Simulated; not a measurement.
## CrTe: parallel and opposed starts

Wanted: the moments of CrTe and the energy of each order that was tried.

Method: PBEsol with U = 3.5 eV on Cr d; plane-wave spin-polarised DFT, collinear, PAW, self-consistent single point; PAW set soft_1.

Experimental background.

For CrTe, NiAs-type hexagonal (bulk CrTe grown from CrCl3 and Te, 2 K), “Strong intrinsic room-temperature ferromagnetism in freestanding non-van der Waals ultrathin 2D crystals” (2021, pmc:8478980) gives, by vibrating sample magnetometry: moment (saturation moment per Cr, bulk) about 2.3 μB [saturation magnetization of bulk powder-grown sample converted to moment per Cr].

This is a report of a sequence of runs, with most program output left out.

## 1. The starting structure

Symmetry: P6_3/mmc, No. 194, hexagonal system. The conventional cell has a = 3.981 Å, b = 3.981 Å, c = 6.211 Å, α = 90.00°, β = 90.00°, γ = 120.00°. Cr has 6 Te at 2.77 Å and 2 Cr at 3.11 Å nearest. Te has 6 Cr at 2.77 Å nearest. Farther neighbours and most contacts between anions are not listed.

## 2. Start 1: ferro ++

The density is converged from the given moments; the state reached depends on that start.

All moments start parallel, the simplest order.

Input file input.yaml:

```yaml
crystal:
  lattice:
    - [3.981, 0.0, 0.0]
    - [-1.9905, 3.4476471325, 0.0]
    - [0.0, 0.0, 6.211]
  atoms:
    - { symbol: Cr, position: [0.0, 0.0, 0.0], spin: 3.0 }
    - { symbol: Cr, position: [0.0, 0.0, 0.5], spin: 3.0 }
    - { symbol: Te, position: [0.3333333333, 0.6666666667, 0.25] }
    - { symbol: Te, position: [0.6666666667, 0.3333333333, 0.75] }
magnetization:
  spin_polarized: true
kpoints:
  mp_grid: { grid: [8, 8, 6] }
hamiltonian:
  xc: pbesol
  hubbard:
    sites: [{ species: Cr, l: d, u_eff: 3.5 }]
    projectors: ortho-atomic
  pseudopotentials: { kind: paw, paw: { folder: soft_1 }, xc_functional: pbe }
scf:
  occupations: { method: fermi_dirac, width: 0.05 }
checkpoint:
  write: ground.run
  compress: false
  write_wavefunctions: false
  write_every: 100000
```

Run with:

```bash
$ dft run input.yaml --threads 4 --pin off --max-ram 8192MiB --backend cpu --events-out ev --progress --plain --runs-dir out
```

Run time: 2.4 s. Hardware: 4 threads of AMD EPYC 9R45, shared host; peak memory 0.61 GiB; 8.5 s of CPU time.

Site moment by atom:

| atom | site moment (μB) |
| --- | --- |
| Cr1 | 3.86 |
| Cr2 | 3.86 |
| Te3 | -0.21 |
| Te4 | -0.21 |

The run ends ferromagnetic, with moments up to 3.86 μB.

## 3. Run 2 (antiferro +−)

Now an order with opposed moments, at the same cutoff and smearing.

The shells start from the occupation matrices of the lowest run so far, in the hope that the orders share one orbital state.

Input file input.yaml:

```yaml
crystal:
  lattice:
    - [3.981, 0.0, 0.0]
    - [-1.9905, 3.4476471325, 0.0]
    - [0.0, 0.0, 6.211]
  atoms:
    - { symbol: Cr, position: [0.0, 0.0, 0.0], spin: 3.0 }
    - { symbol: Cr, position: [0.0, 0.0, 0.5], spin: -3.0 }
    - { symbol: Te, position: [0.3333333333, 0.6666666667, 0.25] }
    - { symbol: Te, position: [0.6666666667, 0.3333333333, 0.75] }
magnetization:
  spin_polarized: true
kpoints:
  mp_grid: { grid: [8, 8, 6] }
hamiltonian:
  xc: pbesol
  hubbard:
    occupation_matrices:
      a0_more:
        matrix:
          - [0.976, 0.0, 0.0, 0.0, 0.0]
          - [0.0, 0.889, 0.0, 0.0, -0.0668]
          - [0.0, 0.0, 0.889, -0.0668, 0.0]
          - [0.0, 0.0, -0.0668, 0.9343, 0.0]
          - [0.0, -0.0668, 0.0, 0.0, 0.9343]
      a0_less:
        matrix:
          - [0.0442, 0.0, 0.0, 0.0, 0.0]
          - [0.0, 0.1026, 0.0, 0.0, 0.0491]
          - [0.0, 0.0, 0.1026, 0.0491, 0.0]
          - [0.0, 0.0, 0.0491, 0.0695, 0.0]
          - [0.0, 0.0491, 0.0, 0.0, 0.0695]
      a1_more:
        matrix:
          - [0.976, 0.0, 0.0, 0.0, 0.0]
          - [0.0, 0.889, 0.0, 0.0, 0.0668]
          - [0.0, 0.0, 0.889, 0.0668, 0.0]
          - [0.0, 0.0, 0.0668, 0.9343, 0.0]
          - [0.0, 0.0668, 0.0, 0.0, 0.9343]
      a1_less:
        matrix:
          - [0.0442, 0.0, 0.0, 0.0, 0.0]
          - [0.0, 0.1026, 0.0, 0.0, -0.0491]
          - [0.0, 0.0, 0.1026, -0.0491, 0.0]
          - [0.0, 0.0, -0.0491, 0.0695, 0.0]
          - [0.0, -0.0491, 0.0, 0.0, 0.0695]
    sites:
      - { site: 0, l: d, u_eff: 3.5, starting_ns: [{ spin: up, occupation_matrix: a0_more }, { spin: down, occupation_matrix: a0_less }] }
      - { site: 1, l: d, u_eff: 3.5, starting_ns: [{ spin: up, occupation_matrix: a1_less }, { spin: down, occupation_matrix: a1_more }] }
    projectors: ortho-atomic
  pseudopotentials: { kind: paw, paw: { folder: soft_1 }, xc_functional: pbe }
scf:
  occupations: { method: fermi_dirac, width: 0.05 }
  lower_state_search: "off"
checkpoint:
  write: ground.run
  compress: false
  write_wavefunctions: false
  write_every: 100000
output:
  write_density: true
  write_potential: true
  elf: true
  volumetric_format: npy
```

Run time: 2.6 s. Hardware: 4 threads; peak memory 0.66 GiB; 9.6 s of CPU time.

Site moment by atom:

| atom | site moment (μB) |
| --- | --- |
| Cr1 | 3.81 |
| Cr2 | -3.81 |
| Te3 | 0.00 |
| Te4 | 0.00 |

The run ends antiferromagnetic, with moments up to 3.81 μB, 140 meV an atom above the first run in free energy.

Spin density in the ac plane at fractional y = 0.000, with atoms of Cr within 0.2 Å of it.

Ten even steps from '_' (-4.9 e/Å³) to '@' (5.1 e/Å³), each cell a mean:
```
%%##++++++==========++++**##
**++++++============++++++**
++++++================++++++
++++======================++
============================
============================
============================
============================
----======================--
__::--==================--..
__..--==================--..
::--======================::
============================
============================
============================
============================
============================
++++++==================++++
++++++++==============++++++
##**++++++==========++++++##
@@%%**++++==========++++**%%
```
Columns run along a (4.0 Å), rows up along c (6.2 Å). Atoms in or near the plane, at fractional coordinates: Cr at (0.00, 0.00), Cr at (0.00, 0.50).

Valence density in the ac plane at fractional y = 0.000, with atoms of Cr within 0.2 Å of it. It is the smooth field of the valence electrons, not physical close to the nuclei.

Ten steps, logarithmic in the rise over the least value, from '_' (0 e/Å³) to '@' (20 e/Å³), each cell a mean:
```
@@%%++::____________..--**%%
##**--..______________::==**
--::..________..______....::
..________..........______..
________............________
__________..........________
....______..........______..
==--....______________..::--
##**==..______________::++##
@@%%++::____________..--##%%
@@%%**::____________..--##@@
%%##==::____________..::++##
++==::..______________..--==
::....____........______....
__________..........________
________............________
__________..........________
::::..______......______..::
++==::..______________..--++
%%##++::____________..--**%%
@@%%**::____________..--##@@
```
Columns run along a (4.0 Å), rows up along c (6.2 Å). Atoms in or near the plane, at fractional coordinates: Cr at (0.00, 0.00), Cr at (0.00, 0.50).

ELF in the ac plane at fractional y = 0.000, with atoms of Cr within 0.2 Å of it. It is the smooth field of the valence electrons, not physical close to the nuclei.

Values, 21 rows by 14 columns, each cell a mean:
```
0.83 0.71 0.47 0.23 0.16 0.22 0.24 0.25 0.24 0.21 0.16 0.29 0.56 0.75
0.61 0.52 0.32 0.17 0.22 0.35 0.40 0.41 0.39 0.31 0.19 0.20 0.39 0.55
0.31 0.25 0.17 0.21 0.38 0.52 0.56 0.56 0.55 0.49 0.33 0.18 0.18 0.27
0.16 0.16 0.20 0.33 0.50 0.59 0.58 0.58 0.59 0.57 0.46 0.29 0.18 0.16
0.21 0.22 0.29 0.43 0.56 0.60 0.57 0.56 0.58 0.60 0.53 0.38 0.26 0.22
0.20 0.21 0.28 0.42 0.55 0.60 0.57 0.56 0.58 0.59 0.52 0.37 0.25 0.21
0.17 0.16 0.19 0.31 0.49 0.58 0.59 0.58 0.59 0.56 0.44 0.27 0.17 0.16
0.37 0.29 0.18 0.20 0.35 0.49 0.54 0.54 0.53 0.46 0.30 0.18 0.21 0.32
0.65 0.55 0.34 0.18 0.21 0.33 0.37 0.38 0.37 0.29 0.18 0.21 0.42 0.58
0.85 0.74 0.49 0.24 0.16 0.21 0.23 0.23 0.23 0.19 0.16 0.31 0.58 0.78
0.89 0.77 0.52 0.26 0.15 0.19 0.20 0.20 0.20 0.18 0.16 0.33 0.61 0.82
0.73 0.62 0.40 0.20 0.19 0.28 0.31 0.32 0.31 0.25 0.17 0.25 0.48 0.66
0.47 0.39 0.23 0.17 0.29 0.44 0.49 0.50 0.48 0.40 0.25 0.17 0.28 0.42
0.21 0.18 0.17 0.27 0.45 0.56 0.58 0.58 0.58 0.54 0.40 0.23 0.16 0.19
0.18 0.19 0.25 0.39 0.54 0.60 0.58 0.57 0.58 0.59 0.50 0.34 0.22 0.18
0.22 0.23 0.30 0.43 0.56 0.60 0.57 0.55 0.57 0.60 0.53 0.39 0.27 0.23
0.17 0.18 0.24 0.38 0.53 0.60 0.58 0.57 0.59 0.59 0.50 0.33 0.21 0.17
0.25 0.20 0.16 0.24 0.42 0.55 0.57 0.57 0.57 0.52 0.37 0.21 0.16 0.22
0.50 0.41 0.24 0.17 0.28 0.42 0.47 0.48 0.47 0.38 0.23 0.17 0.30 0.44
0.77 0.66 0.43 0.21 0.17 0.25 0.28 0.28 0.28 0.23 0.16 0.27 0.52 0.70
0.90 0.78 0.52 0.26 0.15 0.19 0.19 0.19 0.19 0.18 0.16 0.34 0.62 0.82
```
Columns run along a (4.0 Å), rows up along c (6.2 Å). Atoms in or near the plane, at fractional coordinates: Cr at (0.00, 0.00), Cr at (0.00, 0.50).

## 4. Start 3: antiferro q=(0,1/2,0) +−+−

Wavevectors q are in fractions of the reciprocal vectors of the first cell as typed.

To compare like with like, the orbital state of the lowest run so far is carried over.

This order needs a doubled cell of 8 atoms.

input.yaml, as its differences from that of step 3:

```diff
@@ -3,3 +3,3 @@
     - [3.981, 0.0, 0.0]
-    - [-1.9905, 3.4476471325, 0.0]
+    - [-3.981, 6.895294265, 0.0]
     - [0.0, 0.0, 6.211]
@@ -7,5 +7,9 @@
     - { symbol: Cr, position: [0.0, 0.0, 0.0], spin: 3.0 }
-    - { symbol: Cr, position: [0.0, 0.0, 0.5], spin: -3.0 }
-    - { symbol: Te, position: [0.3333333333, 0.6666666667, 0.25] }
-    - { symbol: Te, position: [0.6666666667, 0.3333333333, 0.75] }
+    - { symbol: Cr, position: [0.0, 0.5, 0.0], spin: -3.0 }
+    - { symbol: Cr, position: [0.0, 0.0, 0.5], spin: 3.0 }
+    - { symbol: Cr, position: [0.0, 0.5, 0.5], spin: -3.0 }
+    - { symbol: Te, position: [0.3333333333, 0.3333333334, 0.25] }
+    - { symbol: Te, position: [0.3333333333, 0.8333333333, 0.25] }
+    - { symbol: Te, position: [0.6666666667, 0.1666666666, 0.75] }
+    - { symbol: Te, position: [0.6666666667, 0.6666666666, 0.75] }
 magnetization:
@@ -13,3 +17,3 @@
 kpoints:
-  mp_grid: { grid: [8, 8, 6] }
+  mp_grid: { grid: [8, 4, 6] }
 hamiltonian:
@@ -48,3 +52,5 @@
       - { site: 0, l: d, u_eff: 3.5, starting_ns: [{ spin: up, occupation_matrix: a0_more }, { spin: down, occupation_matrix: a0_less }] }
-      - { site: 1, l: d, u_eff: 3.5, starting_ns: [{ spin: up, occupation_matrix: a1_less }, { spin: down, occupation_matrix: a1_more }] }
+      - { site: 1, l: d, u_eff: 3.5, starting_ns: [{ spin: up, occupation_matrix: a0_less }, { spin: down, occupation_matrix: a0_more }] }
+      - { site: 2, l: d, u_eff: 3.5, starting_ns: [{ spin: up, occupation_matrix: a1_more }, { spin: down, occupation_matrix: a1_less }] }
+      - { site: 3, l: d, u_eff: 3.5, starting_ns: [{ spin: up, occupation_matrix: a1_less }, { spin: down, occupation_matrix: a1_more }] }
     projectors: ortho-atomic
@@ -59,6 +65 @@
   write_every: 100000
-output:
-  write_density: true
-  write_potential: true
-  elf: true
-  volumetric_format: npy
```

It took 8.9 s on 4 threads; peak memory 1.5 GiB.

Site moment by atom:

```csv
atom,site moment (μB)
Cr1,3.80
Cr2,-3.80
Cr3,3.80
Cr4,-3.80
Te5,0.04
Te6,-0.04
Te7,-0.04
Te8,0.04
```

The run ends antiferromagnetic, with moments up to 3.80 μB, 102 meV an atom above the first run in free energy.

## 5. Run 4 (antiferro q=(0,0,1/2) +−+−)

The shells start from the occupation matrices of the lowest run so far, in the hope that the orders share one orbital state.

The cell is doubled to 8 atoms to hold this order.

This run holds the same structure in another cell (b 7.962 → 3.981 Å, c 6.211 → 12.422 Å).

input.yaml, as its differences from that of step 4:

```diff
@@ -3,13 +3,13 @@
     - [3.981, 0.0, 0.0]
-    - [-3.981, 6.895294265, 0.0]
-    - [0.0, 0.0, 6.211]
+    - [-1.9905, 3.4476471325, 0.0]
+    - [0.0, 0.0, 12.422]
   atoms:
     - { symbol: Cr, position: [0.0, 0.0, 0.0], spin: 3.0 }
-    - { symbol: Cr, position: [0.0, 0.5, 0.0], spin: -3.0 }
-    - { symbol: Cr, position: [0.0, 0.0, 0.5], spin: 3.0 }
-    - { symbol: Cr, position: [0.0, 0.5, 0.5], spin: -3.0 }
-    - { symbol: Te, position: [0.3333333333, 0.3333333334, 0.25] }
-    - { symbol: Te, position: [0.3333333333, 0.8333333333, 0.25] }
-    - { symbol: Te, position: [0.6666666667, 0.1666666666, 0.75] }
-    - { symbol: Te, position: [0.6666666667, 0.6666666666, 0.75] }
+    - { symbol: Cr, position: [0.0, 0.0, 0.5], spin: -3.0 }
+    - { symbol: Cr, position: [0.0, 0.0, 0.25], spin: 3.0 }
+    - { symbol: Cr, position: [0.0, 0.0, 0.75], spin: -3.0 }
+    - { symbol: Te, position: [0.3333333333, 0.6666666667, 0.125] }
+    - { symbol: Te, position: [0.3333333333, 0.6666666667, 0.625] }
+    - { symbol: Te, position: [0.6666666667, 0.3333333333, 0.375] }
+    - { symbol: Te, position: [0.6666666667, 0.3333333333, 0.875] }
 magnetization:
@@ -17,3 +17,3 @@
 kpoints:
-  mp_grid: { grid: [8, 4, 6] }
+  mp_grid: { grid: [8, 8, 3] }
 hamiltonian:
```

Run time: 3.5 s. Hardware: 4 threads; peak memory 0.84 GiB.

The run ends antiferromagnetic, with moments up to 3.84 μB, 68.3 meV an atom above the first run in free energy.

## 6. Order 5, typed as antiferro q=(0,1/2,1/2) +−+−

To compare like with like, the orbital state of the lowest run so far is carried over.

This order needs a doubled cell of 8 atoms.

This run holds the same structure in another cell (b 3.981 → 7.962 Å, c 12.422 → 7.377 Å, α 90.0 → 57.3°, β 90.0 → 105.7°).

input.yaml, as its differences from that of step 5:

```diff
@@ -3,13 +3,13 @@
     - [3.981, 0.0, 0.0]
-    - [-1.9905, 3.4476471325, 0.0]
-    - [0.0, 0.0, 12.422]
+    - [-3.981, 6.895294265, 0.0]
+    - [-1.9905, 3.4476471325, 6.211]
   atoms:
     - { symbol: Cr, position: [0.0, 0.0, 0.0], spin: 3.0 }
-    - { symbol: Cr, position: [0.0, 0.0, 0.5], spin: -3.0 }
-    - { symbol: Cr, position: [0.0, 0.0, 0.25], spin: 3.0 }
-    - { symbol: Cr, position: [0.0, 0.0, 0.75], spin: -3.0 }
-    - { symbol: Te, position: [0.3333333333, 0.6666666667, 0.125] }
-    - { symbol: Te, position: [0.3333333333, 0.6666666667, 0.625] }
-    - { symbol: Te, position: [0.6666666667, 0.3333333333, 0.375] }
-    - { symbol: Te, position: [0.6666666667, 0.3333333333, 0.875] }
+    - { symbol: Cr, position: [0.0, 0.5, 0.0], spin: -3.0 }
+    - { symbol: Cr, position: [0.0, 0.75, 0.5], spin: 3.0 }
+    - { symbol: Cr, position: [0.0, 0.25, 0.5], spin: -3.0 }
+    - { symbol: Te, position: [0.3333333333, 0.2083333333, 0.25] }
+    - { symbol: Te, position: [0.3333333333, 0.7083333333, 0.25] }
+    - { symbol: Te, position: [0.6666666667, 0.7916666666, 0.75] }
+    - { symbol: Te, position: [0.6666666667, 0.2916666666, 0.75] }
 magnetization:
@@ -17,3 +17,3 @@
 kpoints:
-  mp_grid: { grid: [8, 8, 3] }
+  mp_grid: { grid: [10, 5, 10] }
 hamiltonian:
```

Elapsed: 15 s, on 4 threads; peak memory 2 GiB; 58 s of CPU time.

The run ends antiferromagnetic, with moments up to 3.81 μB, 74.8 meV an atom above the first run in free energy.

## 7. Energies of the orders

Lowest of the starts tried; no proof of the ground state. Ranking, by row:

```
                 typed order        final state  order kept  energy over the lowest (meV an atom)  energy (meV a magnetic atom)  largest moment (μB)  net moment (μB a cell)  atoms
                    ferro ++      ferromagnetic         yes                                     0                             0                3.862                       8      4
  antiferro q=(0,0,1/2) +-+-  antiferromagnetic         yes                                 68.34                         136.7                3.835                       0      8
antiferro q=(0,1/2,1/2) +-+-  antiferromagnetic         yes                                 74.78                         149.6                3.805                       0      8
  antiferro q=(0,1/2,0) +-+-  antiferromagnetic         yes                                 102.2                         204.4                3.804                       0      8
                antiferro +-  antiferromagnetic         yes                                 140.2                         280.4                 3.81                       0      4
```

## 8. Check by the couplings

Couplings from a run on the lowest state (constrained moments), the nearest shells, then any above a tenth of the largest J:

```
 pair  distance (Å)  mean J (meV)  range within the shell (meV)
Cr–Cr          3.11         -13.1                             0
Cr–Cr          3.98          3.03                             0
Cr–Cr          5.05          5.92                             0
Cr–Cr          6.21          1.17                             0
Cr–Cr          6.90        0.0964                             0
Cr–Cr          7.38         0.904                             0
Cr–Cr          7.56         0.512                             0
Cr–Cr          7.96         0.256                             0
Cr–Cr          9.28         0.883                           1.5
```

With E = −Σ J e·e over ordered pairs, summed pair by pair out to 11.59 Å, the orders cost (meV a magnetic atom):

| typed order | self-consistent | from the couplings |
| --- | --- | --- |
| ferro ++ | 0.0 | 0.0 |
| antiferro q=(0,0,1/2) +-+- | 136.7 | 108.8 |
| antiferro q=(0,1/2,1/2) +-+- | 149.6 | 105.2 |
| antiferro q=(0,1/2,0) +-+- | 204.4 | 159.2 |
| antiferro +- | 280.4 | 113.3 |

## 9. Summary of results

```yaml
lowest_state_found: ferromagnetic (typed ferro ++)
largest_site_moment_in_that_state: 3.86 μB
net_moment_a_cell_in_that_state: 8 μB
next_state: antiferromagnetic, 137 meV a magnetic atom higher
```

What this shows: Of the runs that finished, the ferromagnetic state from the start «ferro ++» lies lowest, with moments up to 3.86 μB, 137 meV a magnetic atom below the next, an antiferromagnetic state. The moments on Cr change by no more than 2 % between the orders, so they keep their size. The couplings rank the orders otherwise than the self-consistent runs; why was not tested.

To bear in mind: The k meshes of the cells are not all equivalent, which blurs small differences. Only free energies at a smearing of 0.05 eV are compared; with states at the Fermi level the differences shift at zero width. Only 5 distinct collinear end states were compared; further patterns, canted and longer-period orders are not in the ranking. Computed site moments are spin alone, and a bulk measurement is set against the net moment of the parallel state; measured ones hold the orbital part as well. The cell is a database entry; whether it is the phase that this substance takes at low temperature was not checked, so the results belong to this structure alone. This state has no gap, for one spin at least. Whether the real crystal is a metal was not checked: correlation or a distortion that this level or cell lacks can open a gap in such compounds, and a U can create order in a metal.

Computed beside measured:

```
                                     quantity  measured  PBEsol with U = 3.5 eV on Cr d
moment (net of the parallel state, a Cr) (μB)       2.3                  4.00 (+73.9 %)
```

Measured values from pmc:8478980 (2021).

**Verdict.** The moment is off by +73.9 %. No cell relaxation is part of this session.

[Logs and program files are shortened in this print: banners, set-up blocks, solver, clock and traceback lines can be left out without a mark of their own.]

[Logs are printed without paths, hosts, clocks, repeated set-up lines and the standing remarks that a program may print on its own settings, such as how far it seeks lower states.]

[Hosts, paths, dates, database ids (printed as entryN), source tags and the programs' standing remarks are cut or masked in the printed files.]

[Where a cell is said to come from a database of computed structures, the database is the Materials Project.]
